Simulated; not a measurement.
# C (Fd-3m): H_i (antibonding, by C), q = 0

One charge state (0) of a hydrogen interstitial in C (Fd-3m), run in a cell of 128 host atoms with 1 H put in.

Method: plane-wave PAW DFT, PBEsol and HSE06; relaxation and single points of a defect supercell.

Most raw output is cut from this account.

In doubt: a hybrid run on one k-point (steps 3, 4), which bears on gaps, levels and energies.

## Step 1: The structure

The cell holds 129 atoms: 128 C and 1 H. Its edges and angles: a = 10.052 Å, b = 10.052 Å, c = 10.052 Å, α = 60.0°, β = 60.0°, γ = 60.0°. It derives from C (space group Fd-3m). Nearest the centre at fractional (0.634, 0.455, 0.455): H129 at 0.00 Å, C85 at 1.10 Å, C86 at 1.57 Å, C78 at 1.57 Å, C84 at 1.57 Å, C117 at 1.74 Å, C109 at 1.74 Å, C115 at 1.74 Å.

The host's dielectric constants go in as inputs: 5.87 for the electrons alone, 5.87 with the ions, from a response run on this crystal (DFPT, PBEsol) at that run's own cell.

The cell's shortest repeat is 10.1 Å.

The run is spin-polarised, with the moment locked to 1 μB.

## Step 2: Relaxation, PBEsol

Random displacements of about 0.05 Å break the site symmetry at the start, so that the relaxation can reach a distorted minimum if there is one. Forces are taken at one point at (¼, ¼, ¼). The electron count is odd, so at least one spin is unpaired; this run locks the moment at 1 μB.

q0_M1.relax/input.yaml

```yaml
crystal:
  lattice:
    - [0.0, 1.77688093, 1.77688093]
    - [1.77688093, 0.0, 1.77688093]
    - [1.77688093, 1.77688093, 0.0]
  atoms:
    - { symbol: C, position: [0.0, 0.0, 0.0] }
    - { symbol: C, position: [0.25, 0.25, 0.25] }
  supercell: [4, 4, 4]
  defects:
    - { interstitial: { symbol: H, position: [0.634029, 0.455324, 0.455324] } }
basis:
  ecutwfc: 420
  xc_grid: 2
hamiltonian:
  xc: pbesol
  pseudopotentials: { kind: paw, paw: { folder: soft_1 }, xc_functional: pbe }
kpoints:
  mp_grid: { grid: [1, 1, 1], shift: [0.25, 0.25, 0.25] }
magnetization:
  spin_polarized: true
  initial_magnetization: 1
  spin_locking: { lock_magnetization: hard }
scf:
  occupations: { method: fixed }
  max_iter: 60
output:
  forces: true
  charged_corrections:
    epsilon: 5.87
    static_epsilon: 5.87
    defect_position: [0.634029, 0.455324, 0.455324]
relax:
  f_tol: 0.02
  max_steps: 60
  random_displacement: { amplitude: 0.05, seed: 637 }
checkpoint:
  write: "../q0_M1.relax.run"
  compress: false
  write_wavefunctions: true
  write_every: 100000
```

Started as:

```console
$ dft run input.yaml --threads 8 --pin off --max-ram 18841MiB --backend cpu --events-out ev --progress --plain --runs-dir out
```

Run time: 97 s. Hardware: 8 threads of Arm Neoverse V1, shared host; peak memory 3.4 GiB.

The steps of the relaxation:

| step | energy less that of the first step (eV) | largest force component (eV/Å) |
| --- | --- | --- |
| 1 | 0.0000 | 3.6273 |
| 2 | -6.4404 | 1.6041 |
| 3 | -8.1068 | 0.2893 |
| 4 | -8.1429 | 0.0511 |
| 5 | -8.1431 | 0.0411 |
| 6 | -8.1438 | 0.0046 |

The atoms that moved most (Å, from the sites as typed, ahead of the random displacement, the mean shift of all atoms taken out):

| atom | dx | dy | dz | length |
| --- | --- | --- | --- | --- |
| H129 | -0.256 | 0.248 | 0.247 | 0.433 |
| C86 | 0.030 | -0.002 | -0.002 | 0.030 |
| C78 | 0.003 | -0.001 | -0.028 | 0.028 |
| C84 | 0.003 | -0.028 | -0.001 | 0.028 |
| C110 | 0.002 | 0.026 | -0.002 | 0.026 |
| C116 | 0.002 | -0.002 | 0.026 | 0.026 |
| C108 | -0.024 | -0.001 | -0.001 | 0.024 |
| C54 | 0.014 | -0.011 | -0.011 | 0.021 |

The largest force component ends at 0.0046 eV/Å, within the tolerance of 0.02 eV/Å. The energy fell by 8.14 eV, counted from the randomly displaced start.

Neighbours of H129 at the end:

| atom | distance (Å) |
| --- | --- |
| C109 | 1.543 |
| C85 | 1.544 |
| C115 | 1.544 |
| C117 | 1.552 |
| C78 | 1.799 |
| C108 | 1.799 |
| C84 | 1.800 |
| C110 | 1.808 |
| C86 | 1.809 |
| C116 | 1.809 |

## Step 3: Geometry, HSE06

A change of functional changes the forces, most of all where a carrier localises, so the structure is relaxed again under HSE06.

q0_M1.hrelax/input.yaml

```yaml
crystal:
  checkpoint: "../q0_M1.relax.run"
  host: checkpoint
basis:
  ecutwfc: 420
  xc_grid: 2
hamiltonian:
  xc: hse06
  pseudopotentials: { kind: paw, paw: { folder: soft_1 } }
kpoints:
  mp_grid: { grid: [1, 1, 1], shift: [0.25, 0.25, 0.25] }
magnetization:
  spin_polarized: true
  initial_magnetization: 1
  spin_locking: { lock_magnetization: hard }
scf:
  occupations: { method: fixed }
  max_iter: 60
output:
  forces: true
  charged_corrections:
    epsilon: 5.87
    static_epsilon: 5.87
    defect_position: [0.634029, 0.455324, 0.455324]
relax:
  f_tol: 0.03
  max_steps: 40
  escape_saddle: false
checkpoint:
  read: "../q0_M1.relax.run"
  write: "../q0_M1.hrelax.run"
  compress: false
  write_wavefunctions: true
  write_every: 100000
```

The job ended after 18 min (8 threads; peak memory 5.1 GiB; 2.3 h of CPU time).

Hardly anything moved in the relaxation; the energy changed by under 0.2 meV an atom.

The largest force component ends at 0.0027 eV/Å, within the tolerance of 0.03 eV/Å. The energy fell by 0.00 eV.

Neighbours of H129 at the end:

```csv
atom,distance (Å)
C109,1.546
C85,1.546
C115,1.547
C117,1.555
C78,1.799
C108,1.799
C84,1.800
C110,1.808
C86,1.808
C116,1.808
```

## Step 4: Single point

This run also reports how far each state near the gap is spread, and the spin density at the nuclei.

q0_M1.hybq/input.yaml

```yaml
crystal:
  checkpoint: "../q0_M1.hrelax.run"
  host: checkpoint
basis:
  ecutwfc: 420
  xc_grid: 2
hamiltonian:
  xc: hse06
  pseudopotentials: { kind: paw, paw: { folder: soft_1 } }
kpoints:
  mp_grid: { grid: [1, 1, 1], shift: [0.25, 0.25, 0.25] }
magnetization:
  spin_polarized: true
  initial_magnetization: 1
  spin_locking: { lock_magnetization: hard }
scf:
  occupations: { method: fixed }
  max_iter: 60
output:
  forces: true
  charged_corrections:
    epsilon: 5.87
    static_epsilon: 5.87
    defect_position: [0.634029, 0.455324, 0.455324]
  eigenvalues: true
  eigenstates: { localisation: true }
  populations: true
  efg: {}
  write_density: true
  write_potential: true
  volumetric_format: npy
checkpoint:
  read: "../q0_M1.hrelax.run"
  write: "../q0_M1.hybq.run"
  compress: false
  write_wavefunctions: false
  write_every: 100000
```

Run time: 5 min. Hardware: 8 threads; peak memory 4.5 GiB; 37 min of CPU time.

From eigenstates.tsv, first k-point; energies on the run's zero. The participation number counts the atoms that a state is spread over, of 129; bands count from 0.

```csv
spin,band,energy (eV),occupation,participation,largest share on,share
down,250,11.326,1.00,99.3,C16,0.02
down,251,11.613,1.00,128.2,C24,0.01
down,252,11.613,1.00,128.2,C30,0.01
down,253,12.185,1.00,128.2,C117,0.01
down,254,12.708,1.00,128.2,C115,0.01
down,255,12.708,1.00,128.2,C109,0.01
down,256,17.527,0.00,10.9,H129,0.28
down,257,18.817,0.00,127.9,C78,0.01
down,258,18.817,0.00,127.9,C84,0.01
down,259,18.832,0.00,124.2,C117,0.01
down,260,18.865,0.00,123.1,C109,0.01
up,251,11.604,1.00,128.2,C25,0.01
up,252,11.604,1.00,128.2,C7,0.01
up,253,12.175,1.00,128.1,C31,0.01
up,254,12.700,1.00,128.2,C29,0.01
up,255,12.700,1.00,128.2,C23,0.01
up,256,14.903,1.00,6.6,H129,0.37
up,257,18.806,0.00,127.9,C78,0.01
up,258,18.806,0.00,127.9,C84,0.01
up,259,18.821,0.00,124.4,C117,0.01
up,260,18.856,0.00,123.2,C109,0.01
up,261,18.856,0.00,123.2,C115,0.01
```

Under HSE06 at one point at (¼, ¼, ¼), the highest filled state is spin up, spread over 7 of 129 atoms, and the lowest empty one, 2.62 eV above it, is spin down, spread over 11 of 129 atoms.

Valence electrons by atom (Löwdin), nearest atoms first, with the excess over far atoms of the same element, which can also hold differences between inequivalent host sites (the log counts sites from 0):

```
atom  distance from the centre (Å)  electrons  excess
H129                          0.43      0.843       -
 C85                          1.12      4.009   0.023
 C84                          1.59      3.988   0.002
 C78                          1.59      3.988   0.002
 C86                          1.60      3.989   0.003
C115                          1.74      4.009   0.023
C109                          1.74      4.009   0.023
C117                          1.74      4.007   0.021
```

The largest moments in the atoms' spheres: H129 0.40, C102 0.03, C54 0.03, C114 0.03, C118 0.02, C110 0.02 μB.

Contact couplings A = (2/3) μ0 ge μB gN μN ρs / (2S h), for each element's most abundant magnetic isotope:

```csv
atom,isotope,distance from the centre (Å),contact spin density (e/Å³),A (MHz)
H129,1H,0.43,2.07,1372.0
C110,13C,2.08,0.429,71.4
C78,13C,1.59,0.428,71.3
C108,13C,2.08,0.428,71.3
C86,13C,1.60,0.428,71.3
C116,13C,2.08,0.428,71.3
C84,13C,1.59,0.427,71.2
C102,13C,3.26,0.376,62.7
C54,13C,2.66,0.375,62.5
C114,13C,3.26,0.375,62.5
```

Spin density in the ac plane at fractional y = 0.455, through the centre, with atoms of C and H within 0.45 Å of it.

Values in units of 1e-1 e/Å³, 13 rows by 16 columns, each cell a mean:
```
0.0 0.0 0.0 0.0 0.0 0.0 0.0 0.0 0.0 0.0 0.0 0.0 0.0 0.0 0.0 0.0
0.0 0.0 0.0 0.0 0.0 0.0 0.0 0.0 0.0 0.0 0.0 0.0 0.0 0.0 0.0 0.0
0.0 0.0 0.0 0.0 0.0 0.0 0.0 0.0 0.0 0.0 0.0 0.0 0.0 0.0 0.0 0.0
0.0 0.0 0.0 0.0 0.0 0.0 0.0 0.0 0.0 0.0 0.0 0.0 0.0 0.0 0.0 0.0
0.0 0.0 0.0 0.0 0.0 0.0 0.0 0.0 0.0 0.0 0.0 0.0 0.0 0.0 0.0 0.0
0.0 0.0 0.0 0.0 0.0 0.0 0.0 0.0 0.1 0.0 0.0 0.0 0.0 0.0 0.0 0.0
0.0 0.0 0.0 0.0 0.0 0.0 0.0 0.0 0.0 0.3 2.3 1.1 0.0 0.0 0.0 0.0
0.0 0.0 0.0 0.0 0.0 0.0 0.0 0.0 0.0 0.1 3.2 4.8 0.5 0.0 0.0 0.0
0.0 0.0 0.0 0.0 0.0 0.0 0.0 0.0 0.0 0.0 0.1 0.5 0.1 0.0 0.0 0.0
0.0 0.0 0.0 0.0 0.0 0.0 0.0 0.0 0.0 0.0 0.0 0.0 0.0 0.1 0.0 0.0
0.0 0.0 0.0 0.0 0.0 0.0 0.0 0.0 0.0 0.0 0.0 0.0 0.0 0.0 0.0 0.0
0.0 0.0 0.0 0.0 0.0 0.0 0.0 0.0 0.0 0.0 0.0 0.0 0.0 0.0 0.0 0.0
0.0 0.0 0.0 0.0 0.0 0.0 0.0 0.0 0.0 0.0 0.0 0.0 0.0 0.0 0.0 0.0
```
Columns run along a (10.1 Å), rows up along c (10.1 Å). Atoms in or near the plane, at fractional coordinates: C at (0.00, 0.00), C at (0.00, 0.25), C at (0.00, 0.50), C at (0.00, 0.75), C at (0.25, 0.00), C at (0.25, 0.25), C at (0.25, 0.50), C at (0.25, 0.75), C at (0.50, 0.00), C at (0.50, 0.25), C at (0.50, 0.50), C at (0.50, 0.75), C at (0.75, 0.00), C at (0.75, 0.25) and more.

Valence density in the ac plane at fractional y = 0.455, through the centre, with atoms of C and H within 0.45 Å of it. It is the smooth field of the valence electrons, not physical close to the nuclei.

Values in e/Å³, 13 rows by 16 columns, each cell a mean:
```
0.9 0.7 0.2 0.3 0.9 0.6 0.2 0.3 0.9 0.7 0.2 0.3 0.9 0.7 0.2 0.3
0.4 0.4 0.3 0.3 0.4 0.4 0.3 0.3 0.4 0.4 0.3 0.3 0.4 0.4 0.3 0.3
1.3 0.6 0.4 1.0 1.3 0.6 0.4 1.0 1.3 0.6 0.4 1.0 1.3 0.6 0.4 1.0
1.2 0.7 0.2 0.4 1.2 0.7 0.2 0.4 1.1 0.7 0.2 0.4 1.1 0.7 0.2 0.4
0.4 0.4 0.3 0.2 0.4 0.4 0.2 0.2 0.4 0.4 0.2 0.2 0.4 0.4 0.3 0.2
1.0 0.5 0.5 0.9 1.0 0.5 0.4 0.9 1.0 0.5 0.4 0.9 1.0 0.5 0.4 0.9
1.4 0.7 0.2 0.6 1.4 0.7 0.2 0.6 1.4 0.8 0.6 0.8 1.4 0.7 0.2 0.6
0.4 0.5 0.2 0.2 0.4 0.5 0.2 0.2 0.4 0.5 0.7 0.9 0.5 0.5 0.2 0.2
0.7 0.4 0.4 0.7 0.7 0.4 0.4 0.7 0.7 0.4 0.4 0.8 0.7 0.4 0.4 0.7
1.5 0.7 0.3 0.8 1.5 0.7 0.3 0.9 1.5 0.7 0.3 0.8 1.5 0.7 0.3 0.8
0.6 0.6 0.2 0.2 0.6 0.6 0.2 0.2 0.6 0.6 0.2 0.2 0.6 0.6 0.2 0.2
0.5 0.4 0.4 0.5 0.5 0.4 0.4 0.5 0.5 0.4 0.4 0.5 0.5 0.4 0.4 0.5
1.5 0.6 0.4 1.0 1.5 0.6 0.4 1.0 1.5 0.7 0.4 1.0 1.5 0.7 0.4 1.0
```
Columns run along a (10.1 Å), rows up along c (10.1 Å). Atoms in or near the plane, at fractional coordinates: C at (0.00, 0.00), C at (0.00, 0.25), C at (0.00, 0.50), C at (0.00, 0.75), C at (0.25, 0.00), C at (0.25, 0.25), C at (0.25, 0.50), C at (0.25, 0.75), C at (0.50, 0.00), C at (0.50, 0.25), C at (0.50, 0.50), C at (0.50, 0.75), C at (0.75, 0.00), C at (0.75, 0.25) and more.

Electrostatic potential energy in the ac plane at fractional y = 0.455, through the centre, with atoms of C and H within 0.45 Å of it. With pseudopotentials it is smooth inside the atoms' cores, unlike the true potential.

Ten even steps from '_' (-30 eV) to '@' (14 eV), each cell a mean:
```
==--**@@@@@@%%==--**@@@@@@%%==--**@@@@@@%%==--**@@@@@@%%
@@%%%%@@@@@@@@@@%%%%@@@@@@@@@@%%%%@@@@@@@@@@%%%%@@@@@@@@
@@@@@@@@@@@@@@@@@@@@@@@@@@@@@@@@@@@@@@@@@@@@@@@@@@@@@@@@
%%@@@@@@@@%%##%%@@@@@@@@%%##%%@@@@@@@@%%##%%@@@@@@@@%%##
::**%%@@@@##--::**%%@@@@##--::**%%@@@@##--::**%%@@@@##--
__..##@@@@%%--__..##@@@@%%--__..##@@@@%%==__..##@@@@%%==
==--**@@@@@@%%==--**@@@@@@%%==--**@@@@@@%%==--**@@@@@@%%
@@%%%%@@@@@@@@@@%%%%@@@@@@@@@@%%%%@@@@@@@@@@%%%%@@@@@@@@
@@@@@@@@@@@@@@@@@@@@@@@@@@@@@@@@@@@@@@@@@@@@@@@@@@@@@@@@
%%@@@@@@@@%%##%%@@@@@@@@%%##%%@@@@@@@@%%##%%@@@@@@@@%%##
::**%%@@@@##--::**%%@@@@##--::**%%@@@@##--::**%%@@@@##--
__..##@@@@%%--__..##@@@@%%--__..##@@@@%%==__..##@@@@%%==
==--**@@@@@@%%==--**@@@@@@%%==--**%%****##==--**@@@@@@%%
@@%%%%@@@@@@@@@@%%%%@@@@@@@@@@%%%%%%++::**%%%%%%@@@@@@@@
@@@@@@@@@@@@@@@@@@@@@@@@@@@@@@@@@@@@%%####@@@@@@@@@@@@@@
%%@@@@@@@@%%%%%%@@@@@@@@%%%%%%@@@@@@@@%%##%%@@@@@@@@%%%%
::**%%@@@@##--::**%%@@@@##--::**@@@@@@##--::**@@@@@@##--
__..##@@@@%%--__..##@@@@%%--__..##@@@@%%==__..##@@@@%%==
==--**@@@@@@%%==--**@@@@@@%%==--**@@@@@@%%==--**@@@@@@%%
@@%%%%@@@@@@@@@@%%%%@@@@@@@@@@%%%%@@@@@@@@@@%%%%@@@@@@@@
@@@@@@@@@@@@@@@@@@@@@@@@@@@@@@@@@@@@@@@@@@@@@@@@@@@@@@@@
%%@@@@@@@@%%##%%@@@@@@@@%%##%%@@@@@@@@%%##%%@@@@@@@@%%##
::**%%@@@@##--::**%%@@@@##--::**%%@@@@##--::**@@@@@@##--
__..##@@@@%%--__..##@@@@%%--__..##@@@@%%--__..##@@@@%%--
```
Columns run along a (10.1 Å; values clipped at the 3rd and 97th percentile), rows up along c (10.1 Å). Atoms in or near the plane, at fractional coordinates: C at (0.00, 0.00), C at (0.00, 0.25), C at (0.00, 0.50), C at (0.00, 0.75), C at (0.25, 0.00), C at (0.25, 0.25), C at (0.25, 0.50), C at (0.25, 0.75), C at (0.50, 0.00), C at (0.50, 0.25), C at (0.50, 0.50), C at (0.50, 0.75), C at (0.75, 0.00), C at (0.75, 0.25) and more.

From the caveats of place-levels on the HSE06 run of this state at one point at (¼, ¼, ¼), each cut to its opening words:

- charge 0 (1 μB): flagged: stability check not made

## Step 5: Results

```json
{
 "charge": "0",
 "total moment": "1.00 μB, locked in the input",
 "energy gained in the first finished relaxation of this state as set up": "8.14 eV, from the start as set up",
 "largest displacement from the places given at the start (HSE06)": "0.44 Å, counted against the far atoms",
 "neighbours of H129 (HSE06)": "C 1.55, C 1.55, C 1.55, C 1.55, C 1.80, C 1.80, C 1.80, C 1.81, C 1.81, C 1.81 Å",
 "highest filled state at the first k-point": "spin up, spread over 7 of 129 atoms",
 "lowest empty state at the first k-point": "2.62 eV above it, spin down, spread over 11 of 129 atoms",
 "largest moment in an atom's sphere": "0.40 μB on H129, 0.4 Å from the centre",
 "largest contact hyperfine coupling": "1372 MHz (1H, H129)"
}
```

At charge 0 the cell relaxes by 8.14 eV from its start (a figure that depends in part on that start) in its first finished relaxation; after the last one (HSE06) atoms stand up to 0.44 Å from the places given at the start; at the first k-point the highest filled state is spread over 7 of 129 atoms and the lowest empty one lies 2.62 eV above it. place-levels (HSE06) holds charge 0 at 1 μB, and puts (+1/0) at 2.76 eV and (0/−1) at 3.86 eV above the valence top, with a gap of 5.29 eV. The energy fell by 8.144 eV from the randomly displaced start; against the sites as typed, H129 ends farthest off, by 0.43 Å, once the mean shift is taken out. Limits: one k-point off the zone centre stands for the whole zone.

[Logs are printed without paths, hosts, clocks, repeated set-up lines and the standing remarks that a program may print on its own settings, such as how far it seeks lower states.]

[Hosts, paths, dates, database ids (printed as entryN), source tags and the programs' standing remarks are cut or masked in the printed files.]

[A defect's name tells the site on which it was built; relaxed atoms can leave that site.]

[For some hosts the program warned that the k-mesh of the response run may be too coarse for force constants and the static dielectric constant; such warnings are not shown here.]
